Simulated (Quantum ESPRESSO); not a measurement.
# BaMn2As2: which magnetic order is lowest

Does BaMn2As2 prefer parallel or opposed moments, or none?

Program: Quantum ESPRESSO 7.5. Level of theory: PBEsol; plane waves with GBRV 1.5 PBEsol potentials, no spin-orbit coupling. Results are calculated unless marked as measured.

**Measured values to reproduce.**

“Short- and long-range magnetic order in LaMnAsO” (2015, arxiv:1512.07085) quotes from earlier work for BaMn2As2 (literature sample): moment (ordered moment per Mn at low temperature) 3.88 ± 0.04 μB [literature value in a comparison table; exact low temperature not stated].

This is a report of a sequence of runs, with most program output left out.

**1. Set-up**

It takes space group I4/mmm (No. 139, tetragonal). Conventional cell: a = 4.264 Å, b = 4.264 Å, c = 13.381 Å, α = 90.00°, β = 90.00°, γ = 90.00°. Nearest to Ba lie 8 As at 3.54 Å. Mn has 4 As at 2.61 Å nearest. Nearest to As lie 4 Mn at 2.61 Å and 4 Ba at 3.54 Å. Farther neighbours are not listed.

The cell comes from Materials Project 2023-11-01, a database of computed structures, and need not be the stable phase.

**2. Start 1: ferro ++**

The signs are those of the starting moments on the seeded atoms, the atoms that are given a moment.

Input file pw.in:

```
&CONTROL
  calculation = 'scf'
  prefix = 'pwscf'
  outdir = './tmp'
  pseudo_dir = './pseudo'
  disk_io = 'nowf'
/
&SYSTEM
  ibrav = 0
  celldm(1) = 8
  nat = 5
  ntyp = 3
  ecutwfc = 40
  ecutrho = 280
  nbnd = 38
  occupations = 'smearing'
  smearing = 'fd'
  degauss = 0.00734986
  nspin = 2
  starting_magnetization(1) = 0
  starting_magnetization(2) = 0.2333
  starting_magnetization(3) = 0
/
&ELECTRONS
  conv_thr = 1d-08
  electron_maxstep = 150
  mixing_beta = 0.3
/
ATOMIC_SPECIES
Ba    137.3270 ba_pbesol_v1.uspp.F.UPF
Mn     54.9380 mn_pbesol_v1.5.uspp.F.UPF
As     74.9216 as_pbesol_v1.uspp.F.UPF
CELL_PARAMETERS alat
  -0.5035741596993    0.5035741596993    1.5803981602362
   0.5035741596993   -0.5035741596993    1.5803981602362
   0.5035741596993    0.5035741596993   -1.5803981602362
ATOMIC_POSITIONS crystal
Ba      0.0000000000    0.0000000000    0.0000000000
Mn      0.7500000000    0.2500000000    0.5000000000
Mn      0.2500000000    0.7500000000    0.5000000000
As      0.6380767200    0.6380767200    0.0000000000
As      0.3619232800    0.3619232800    0.0000000000
K_POINTS automatic
8 8 8 0 0 0
```

Started as:

```console
$ OMP_NUM_THREADS=1 mpirun -n 4 pw.x -nk 4 -in pw.in > pw.out
```

Wall time 3.9 min (4 MPI ranks of Arm Neoverse V1, shared host); peak memory 1.1 GiB.

Spin moment in the atom's sphere by atom:

```
atom  spin moment in the atom's sphere (μB)
 Ba1                                   0.05
 Mn2                                   3.63
 Mn3                                   3.63
 As4                                  -0.06
 As5                                  -0.06
```

This step gave:

```
smearing term TS       : 0.1500 eV
magnetization          : 7.85 μB
absolute magnetization : 8.22 μB
final state            : ferromagnetic
```

**3. Start 2: antiferro +−**

pw.in: that of step 2 with these lines changed.

```diff
@@ -11,6 +11,6 @@
   nat = 5
-  ntyp = 3
+  ntyp = 4
   ecutwfc = 40
   ecutrho = 280
-  nbnd = 38
+  nbnd = 34
   occupations = 'smearing'
@@ -21,3 +21,4 @@
   starting_magnetization(2) = 0.2333
-  starting_magnetization(3) = 0
+  starting_magnetization(3) = -0.2333
+  starting_magnetization(4) = 0
 /
@@ -30,3 +31,4 @@
 Ba    137.3270 ba_pbesol_v1.uspp.F.UPF
-Mn     54.9380 mn_pbesol_v1.5.uspp.F.UPF
+Mn1    54.9380 mn_pbesol_v1.5.uspp.F.UPF
+Mn2    54.9380 mn_pbesol_v1.5.uspp.F.UPF
 As     74.9216 as_pbesol_v1.uspp.F.UPF
@@ -38,4 +40,4 @@
 Ba      0.0000000000    0.0000000000    0.0000000000
-Mn      0.7500000000    0.2500000000    0.5000000000
-Mn      0.2500000000    0.7500000000    0.5000000000
+Mn1     0.7500000000    0.2500000000    0.5000000000
+Mn2     0.2500000000    0.7500000000    0.5000000000
 As      0.6380767200    0.6380767200    0.0000000000
```

The job ended after 4.2 min (4 MPI ranks; peak memory 1.1 GiB; 17 min of CPU time).

Spin moment in the atom's sphere by atom:

```
atom  spin moment in the atom's sphere (μB)
 Ba1                                   0.00
 Mn2                                   3.69
 Mn3                                  -3.69
 As4                                   0.00
 As5                                   0.00
```

Numbers from this step:

```
smearing term TS       : 0.01864 eV
magnetization          : 0 μB
absolute magnetization : 8.25 μB
final state            : antiferromagnetic
```

**4. Run 3, typed as antiferro q=(0,1/2,0) +−+−**

This order needs a doubled cell of 10 atoms. The wavevector q is in fractions of the reciprocal vectors of the crystal's primitive cell, as the cells of these inputs are built from it; moments change sign between cells as cos(2π q·R).

Input file pw.in:

```
&CONTROL
  calculation = 'scf'
  prefix = 'pwscf'
  outdir = './tmp'
  pseudo_dir = './pseudo'
  disk_io = 'nowf'
/
&SYSTEM
  ibrav = 0
  celldm(1) = 8
  nat = 10
  ntyp = 4
  ecutwfc = 40
  ecutrho = 280
  nbnd = 64
  occupations = 'smearing'
  smearing = 'fd'
  degauss = 0.00734986
  nspin = 2
  starting_magnetization(1) = 0
  starting_magnetization(2) = 0.2333
  starting_magnetization(3) = -0.2333
  starting_magnetization(4) = 0
/
&ELECTRONS
  conv_thr = 2d-08
  electron_maxstep = 150
  mixing_beta = 0.3
/
ATOMIC_SPECIES
Ba    137.3270 ba_pbesol_v1.uspp.F.UPF
Mn1    54.9380 mn_pbesol_v1.5.uspp.F.UPF
Mn2    54.9380 mn_pbesol_v1.5.uspp.F.UPF
As     74.9216 as_pbesol_v1.uspp.F.UPF
CELL_PARAMETERS alat
  -0.5035741596993    0.5035741596993    1.5803981602362
   1.0071483193986   -1.0071483193986    3.1607963204723
   0.5035741596993    0.5035741596993   -1.5803981602362
ATOMIC_POSITIONS crystal
Ba      0.0000000000    0.0000000000    0.0000000000
Ba      0.0000000000    0.5000000000    0.0000000000
Mn1     0.7500000000    0.1250000000    0.5000000000
Mn2     0.7500000000    0.6250000000    0.5000000000
Mn1     0.2500000000    0.3750000000    0.5000000000
Mn2     0.2500000000    0.8750000000    0.5000000000
As      0.6380767200    0.3190383600    0.0000000000
As      0.6380767200    0.8190383600    0.0000000000
As      0.3619232800    0.1809616400    0.0000000000
As      0.3619232800    0.6809616400    0.0000000000
K_POINTS automatic
8 4 8 0 0 0
```

It took 24 min on 4 MPI ranks; peak memory 2.6 GiB.

Spin moment in the atom's sphere by atom:

```
atom  spin moment in the atom's sphere (μB)
 Ba1                                   0.00
 Ba2                                   0.00
 Mn3                                   3.68
 Mn4                                  -3.68
 Mn5                                   3.68
 Mn6                                  -3.68
 As7                                  -0.01
 As8                                   0.01
 As9                                  -0.01
As10                                   0.01
```

This step gave:

```yaml
smearing_term_ts: 0.1651 eV
magnetization: 0 μB
absolute_magnetization: 16.45 μB
final_state: antiferromagnetic
```

**5. Start 4: no spin polarisation**

Input file pw.in:

```
&CONTROL
  calculation = 'scf'
  prefix = 'pwscf'
  outdir = './tmp'
  pseudo_dir = './pseudo'
  disk_io = 'nowf'
/
&SYSTEM
  ibrav = 0
  celldm(1) = 8
  nat = 5
  ntyp = 3
  ecutwfc = 40
  ecutrho = 280
  nbnd = 34
  occupations = 'smearing'
  smearing = 'fd'
  degauss = 0.00734986
/
&ELECTRONS
  conv_thr = 1d-08
  electron_maxstep = 150
  mixing_beta = 0.3
/
ATOMIC_SPECIES
Ba    137.3270 ba_pbesol_v1.uspp.F.UPF
Mn     54.9380 mn_pbesol_v1.5.uspp.F.UPF
As     74.9216 as_pbesol_v1.uspp.F.UPF
CELL_PARAMETERS alat
  -0.5035741596993    0.5035741596993    1.5803981602362
   0.5035741596993   -0.5035741596993    1.5803981602362
   0.5035741596993    0.5035741596993   -1.5803981602362
ATOMIC_POSITIONS crystal
Ba      0.0000000000    0.0000000000    0.0000000000
Mn      0.7500000000    0.2500000000    0.5000000000
Mn      0.2500000000    0.7500000000    0.5000000000
As      0.6380767200    0.6380767200    0.0000000000
As      0.3619232800    0.3619232800    0.0000000000
K_POINTS automatic
8 8 8 0 0 0
```

Elapsed: 1.9 min, on 4 MPI ranks; peak memory 0.86 GiB.

Numbers from this step:

- smearing term TS: 0.3168 eV
- final state: non-magnetic (no spin polarisation)

**6. Ranking**

An order is kept where moments of 0.15 μB or more survive with the typed signs; meshes match where a doubled cell samples the same k points as the first cell.

Orders:

```
                     start        final state  typed order kept  energy over the lowest (meV a seeded atom)  largest site moment (μB)  net moment (μB a cell of the first run)  mesh matched  CPU time (s)
                  ferro ++      ferromagnetic               yes                                       349.1                     3.626                                     7.85           yes         942.4
              antiferro +-  antiferromagnetic               yes                                           0                     3.693                                        0           yes          1009
antiferro q=(0,1/2,0) +-+-  antiferromagnetic               yes                                       162.2                     3.677                                        0           yes          5646
      no spin polarisation       non-magnetic                 -                                        1178                         0                                        0           yes         451.9
```

**7. A Heisenberg model**

E = −Σ J e·e over ordered pairs of unit vectors, so each pair counts twice. As many shells are taken as there are differences of energy, so the couplings are solved for and no residual tests the model; further shells are folded in, and shells whose pairs keep their relative signs in all orders cancel and are not probed. Couplings from the energies:

```
 pair  distance (Å)  neighbours an atom  J (meV)
Mn-Mn         3.015                   4   -43.64
Mn-Mn         4.264                   4   -3.099
```

**8. Outcome**

* lowest state found: antiferromagnetic (from antiferro +-)
* largest site moment: 3.69 μB
* next state with moments: antiferromagnetic, 162 meV a seeded atom higher
* state without moments: 1178 meV a seeded atom higher
* J of the weightiest shell (Mn-Mn, 3.02 Å; E = −Σ J e·e, ordered pairs): -43.6 meV

In words: The largest moment changes by 1.8 % between the kept orders, as for well localised moments. This is the lowest of 4 collinear or spinless starts, no proof of the ground state. A computed site moment is spin alone and hangs on the region that is counted: the program's spheres do not touch and miss the tail of the moment. Measured moments hold any orbital part as well, and belong to the order of the sample, which need not be the order of this run. Energies are free energies at an electronic temperature of 1160 K, which lowers moments and differences where the moments are itinerant.

Calculation against experiment:

| quantity | measured | in the sphere |
| --- | --- | --- |
| moment (Mn) (μB) | 3.88 | 3.69 (-4.8 %) |

Measured values from arxiv:1512.07085 (2015).

How well it matches: The moment is off by -4.8 %. No cell relaxation is part of this session.

[Logs and program files are shortened in this print: banners, set-up blocks, solver, clock and traceback lines can be left out without a mark of their own.]

[Logs are printed without paths, hosts, clocks, repeated set-up lines and the standing remarks that a program may print on its own settings, such as how far it seeks lower states.]

[Hosts, paths, dates, database ids (printed as entryN), source tags and the programs' standing remarks are cut or masked in the printed files.]

[Where a cell is said to come from a database of computed structures, the database is the Materials Project.]
